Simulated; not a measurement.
# Optical spectrum of TiO2 (Anatase), level by level, part 2 of 2

Aim: to see which settings the spectrum of TiO2 (Anatase) depends on, and what each costs.

unnamed code; DFT, PBE, plane-wave PAW, default files, scalar-relativistic, independent-particle optical response without local fields.

So far, electronic dielectric constant ε∞, mean over x, y and z (by symmetry where fewer were run): step 2 (spectrum, PBE, no local fields) 6.81; step 5 (static response with local fields, r2SCAN) 6.02.

## Step 6: Hybrid HSE06

A hybrid functional mixes in exact exchange, which opens the gap towards quasiparticle values at a higher cost.

This step: DFT, HSE06, plane-wave PAW, default files, scalar-relativistic, independent-particle optical response without local fields (unnamed code).

File input.yaml:

```yaml
crystal:
  lattice:
    - [-1.8921, 1.8921, 4.7573]
    - [1.8921, -1.8921, 4.7573]
    - [1.8921, 1.8921, -4.7573]
  atoms:
    - { symbol: Ti, position: [0.75, 0.25, 0.5] }
    - { symbol: Ti, position: [0.0, 0.0, 0.0] }
    - { symbol: O, position: [0.7919, 0.7919, 0.0] }
    - { symbol: O, position: [0.5419, 0.0419, 0.5] }
    - { symbol: O, position: [0.9581, 0.4581, 0.5] }
    - { symbol: O, position: [0.2081, 0.2081, 0.0] }
kpoints:
  mp_grid: { grid: [5, 5, 5] }
scf:
  occupations: { method: fixed }
  n_extra_bands: 20
hamiltonian:
  xc: hse06
  pseudopotentials: { kind: paw }
output:
  optics:
    e_range: [0, 12]
    de: 0.05
    sigma: 0.2
    nscf_kmesh: { grid: [7, 7, 7] }
    bands: scf
```

Run with:

```console
> dft run input.yaml --threads 4 --pin off --max-ram 8192MiB --backend cpu --events-out ev --progress --plain --runs-dir out
```

Numbers of over 12 decimals in the logs are rounded to 6 here.

Log:

```text
basis.fft_grid_basis auto: the FFT boxes are laid along the combinations [[1, 0, 1], [0, 1, 1], [0, 0, 1]] of the cell's own vectors, 3.784, 3.784 and 5.458 Å long. The dense box has 27×27×40 points. Along the cell's own vectors, as sized, it would have 40×40×40, 2.19 times as many. Of the 16 symmetry operations that the crystal satisfies within crystal.symmetry.tolerance (time reversal apart; of a slab, those that k [...]
scf.n_extra_bands = 20 over 24 filled bands (N_el = 48.0): the run solves 44 bands
Engine: dft, aarch64-unknown-linux-gnu
Pseudopotentials: kind: paw
Pseudopotential: Ti, paw, valence charge 12, recommended cutoff 420 eV (normal), Ti.paw
Pseudopotential: O, paw, valence charge 6, recommended cutoff 420 eV (normal), O.paw
Functional definition: HSE06
  parameter a = 0.25
  parameter omega = 0.11/bohr
  exchange = pbe_x - a*pbe_x_sr(omega) + a*exact_x_sr(omega)
  correlation = pbe_c
davidson cushion auto → on  (no smearing: the cushion is to keep the highest requested band from converging to the state above it; pin scf.eigensolver.cushion to override)
Crystal: 6 atoms, lattice volume = 68.125 Å³
Basis set: ecut = 420 eV, 1315 PW (Γ), FFT grids on a1+a3, a2+a3, a3
Bands: 44, of which v1, the nominal top of the filled ones, is band 24 counted from 1 (23 counted from 0)
Symmetry: 16 space group operations
Space group: I41/amd (ITA 141), of the structure as read, at distance tolerance 4.1e-5 Å
k-points: 18 of 125
Non-local potential: Ti, projectors of the file, l = 0: 3, l = 1: 2, l = 2: 3, l = 3: 1
Non-local potential: O, projectors of the file, l = 0: 2, l = 1: 2, l = 2: 1
PAW form: soft (Blöchl's): semilocal exchange-correlation on the pseudo side does not see the compensation charge
PAW frozen core: Ti, regenerated for the run's functional, and the local potential with it (the file was generated under x = pbe(κ = 0.804, μ = 0.219515), c = pbe(β = 0.066725))
PAW frozen core: O, regenerated for the run's functional, and the local potential with it (the file was generated under x = pbe(κ = 0.804, μ = 0.219515), c = pbe(β = 0.066725))
PAW one-centre angular grid: Ti, 590 points (default); XC on 64 Gauss nodes
PAW one-centre angular grid: O, 110 points (default); XC on 96 Gauss nodes
Initial density: superposition of atomic densities (neutral atoms: chi_scale 0, normalization atom), corrected by the library's trained network
Initial wavefunctions: pseudopotential atomic-orbital guess
Functional: x = pbe(κ = 0.804, μ = 0.219515), c = pbe(β = 0.066725), warm-up for x = pbe(κ = 0.804, μ = 0.219515) + 0.25 (exact − pbe) at short range (hse, ω = 0.207870 Å⁻¹), c = pbe(β = 0.066725); HSE06 as pw.x's `hse` composes it (authors' and Libxc's form: `xc: wpbeh`)
SCF iter   1: F=—  HF=-7277.478339 eV  |F-HF|=—  |Δ(HF+E_count)|=         —  Δρ=3.55e-3  dr2=3.74e-3  ethr=1.77e-3  ⟨swp⟩=8.5  Hψ=3806  notcnv=0
[...]
SCF iter   4: F=—  HF=-7276.008485 eV  |F-HF|=—  |Δ(HF+E_count)|=   3.58e-2  Δρ=2.99e-3  dr2=8.19e-3  ethr=1.86e-6  ⟨swp⟩=4.0  Hψ=2796  notcnv=0
SCF iter   5: F=—  HF=-7276.006664 eV  |F-HF|=—  |Δ(HF+E_count)|=   1.82e-3  Δρ=8.53e-4  dr2=2.05e-4  ethr=1.86e-6  ⟨swp⟩=4.0  Hψ=2323  notcnv=0
[...]
SCF 2 stopped early in 6 iterations: F = -7276.007059 eV  dr2 = 3.41e-5
  greatest PAW one-centre occupation: 1.000 electrons in one spin orbital (limit 2), on the Ti atom at site 1 (counted from 0), in its partial waves of l = 0
hybrid outer 1: dexx = +4.280e-2 eV, tail = 1.87e-4 eV
Exchange kernel: α = 0.2500, screened, ω = 0.2079 Å⁻¹, Wigner–Seitz truncation, v(0) = 1045.0161 eV·Å³, q-mesh 5×5×5, nearest image of the exchange supercell L = 18.92 Å, pair-density grid 24×24×32, without the augmentation charges, whose exchange is taken in its separable form by FFT convolution over the k-point mesh (the finest that the files' search goes to), smooth part of the exact exchange by density-matrix convolution
Frozen-core exchange: fock
[...]
preconditioner: auto → none  [insulator: Δε(μ)=3.628 eV  Ē_g=18.445 eV  n_scr=14 (ndim 8)  ℏωp=25.4 eV  f_vac=0.104]
SCF iter   2: F=—  HF=-7276.005701 eV  |F-HF|=—  |Δ(HF+E_count)|=   3.32e-6  Δρ=5.55e-5  dr2=6.83e-7  ethr=4.12e-9  ⟨swp⟩=4.0  Hψ=2624  notcnv=0
SCF iter   3: F=—  HF=-7276.005701 eV  |F-HF|=—  |Δ(HF+E_count)|=   7.46e-8  Δρ=2.48e-5  dr2=9.95e-8  ethr=1.16e-9  ⟨swp⟩=2.0  Hψ=1746  notcnv=0
iter 4 solved again at ethr=8.95e-12 eV; its pass at ethr=1.99e-10 eV (dr2=4.30e-9 eV) is discarded
SCF iter   4: F=—  HF=-7276.005701 eV  |F-HF|=—  |Δ(HF+E_count)|=   5.23e-8  Δρ=3.43e-6  dr2=4.84e-9  ethr=8.95e-12  ⟨swp⟩=3.0  Hψ=4034  notcnv=0
SCF iter   5: F=-7276.005701 eV  HF=-7276.005701 eV  |F-HF|=7.79e-10  |Δ(HF+E_count)|=   1.58e-9  Δρ=1.05e-6  dr2=1.53e-9  ethr=8.66e-12  ⟨swp⟩=3.1  Hψ=2284  notcnv=0
SCF 3 stopped early in 5 iterations: F = -7276.005701 eV  dr2 = 1.53e-9
hybrid outer 2: dexx = +2.921e-6 eV, tail = 4.58e-8 eV, Δε = 6.77e-3 eV (about 1.24e-4 eV left of the loop's levels)
Exchange kernel: α = 0.2500, screened, ω = 0.2079 Å⁻¹, Wigner–Seitz truncation, v(0) = 1045.0161 eV·Å³, q-mesh 5×5×5, nearest image of the exchange supercell L = 18.92 Å, pair-density grid 24×24×32, without the augmentation charges, whose exchange is taken in its separable form by FFT convolution over the k-point mesh (the finest that the files' search goes to), smooth part of the exact exchange by density-matrix convolution
Frozen-core exchange: fock
SCF iter   1: F=—  HF=-7276.005701 eV  |F-HF|=—  |Δ(HF+E_count)|=         —  Δρ=2.76e-6  dr2=6.38e-9  ethr=4.77e-10  ⟨swp⟩=3.0  Hψ=1780  notcnv=0
iter 2 solved again at ethr=1.00e-12 eV; its pass at ethr=1.22e-11 eV (dr2=5.29e-11 eV) is discarded
SCF iter   2: F=—  HF=-7276.005701 eV  |F-HF|=—  |Δ(HF+E_count)|=   1.22e-9  Δρ=5.86e-7  dr2=2.01e-10  ethr=1.18e-12 (applied; sched 1.00e-12)  ⟨swp⟩=2.1  Hψ=3800  notcnv=0
SCF iter   3: F=—  HF=-7276.005701 eV  |F-HF|=—  |Δ(HF+E_count)|=   1.13e-9  Δρ=1.97e-7  dr2=2.19e-11  ethr=1.46e-12 (applied; sched 1.00e-12)  ⟨swp⟩=3.3  Hψ=2087  notcnv=0
SCF iter   4: F=-7276.005701 eV  HF=-7276.005701 eV  |F-HF|=9.09e-13  |Δ(HF+E_count)|=  3.64e-12  Δρ=3.31e-8  dr2=2.04e-12  ethr=1.17e-12 (applied; sched 1.00e-12)  ⟨swp⟩=2.0  Hψ=1746  notcnv=0
SCF 4 converged in 4 iterations: F = -7276.005701 eV  dr2 = 2.04e-12
hybrid outer 3: dexx = +1.291e-9 eV, tail = 1.61e-11 eV, Δε = 1.06e-4 eV (about 2.44e-6 eV left of the loop's levels)
NSCF: frozen V_eff on 40 k-points
```

Run time: 20 min. Hardware: 4 threads of Arm Neoverse V2, shared host; peak memory 1.9 GiB.

The column dr2 measures how far the density is from self-consistency, as an energy; F and HF (Harris–Foulkes) agree once it is small.

The run was cut off at the time limit after its SCF cycle had converged; no result of it is taken.

## Step 7: The ladder

Missteps, static runs and runs along another axis are left out of this table.

Times are for 4 threads of Arm Neoverse V2, shared host. Results by setting:

| no. | run | electronic dielectric constant ε∞, mean over x, y and z (by symmetry where fewer were run) | main peak of Im epsilon, first axis (eV) | absorption onset, first axis (α over 10⁴ cm⁻¹, or the direct gap if that lies higher) (eV) | time | memory (GiB) |
| --- | --- | --- | --- | --- | --- | --- |
| 1 | spectrum | 6.805 | 3.802 | 2.463 | 25 s | 1.3 |
| 2 | functional LDA | 7.027 | 3.739 | 2.364 | 26 s | 1.3 |
| 3 | functional r2SCAN | 6.057 | 4.565 | 2.858 | 48 s | 1.5 |

## Step 8: What came out

* electronic dielectric constant ε∞, mean over x, y and z (by symmetry where fewer were run) (independent particles): 6.81
* absorption onset, first axis (α over 10⁴ cm⁻¹, or the direct gap if that lies higher): 2.46 eV
* main peak of Im epsilon, first axis: 3.80 eV
* photocurrent from vertical transitions in a film 500 nm thick on a perfect mirror (two passes), AM1.5G, no front reflection, all carriers collected: 6.65 mA/cm²
* electronic dielectric constant ε∞, mean over x, y and z (by symmetry where fewer were run) (static response with local fields, r2SCAN): 6.02

ε∞ moves most in “functional r2SCAN” (-11 %) and “functional LDA” (+3 %). Lines 0.15 eV wide carry a tail of absorption under the direct gap, past the threshold already at 2.37 eV. Across the runs of step 7 the electronic dielectric constant ε∞, mean over x, y and z (by symmetry where fewer were run) runs from 6.06 (functional r2SCAN) to 7.03 (functional LDA), while the wall time spans a factor of 1.9. In the base spectrum excitons and phonon-assisted transitions are missing, and so are local fields; PBE gaps are as a rule too small, which pulls the onset down and ε∞ up. In the base run ε includes the program's bounded estimate of what the bands above those summed add. Besides steps told in other documents, this task had 1 step that ran out of time; those not told in a step above aren't shown.

[Logs are printed without paths, hosts, clocks, repeated set-up lines and the standing remarks that a program may print on its own settings, such as how far it seeks lower states.]

[Hosts, paths, dates, database ids (printed as entryN), source tags and the programs' standing remarks are cut or masked in the printed files.]
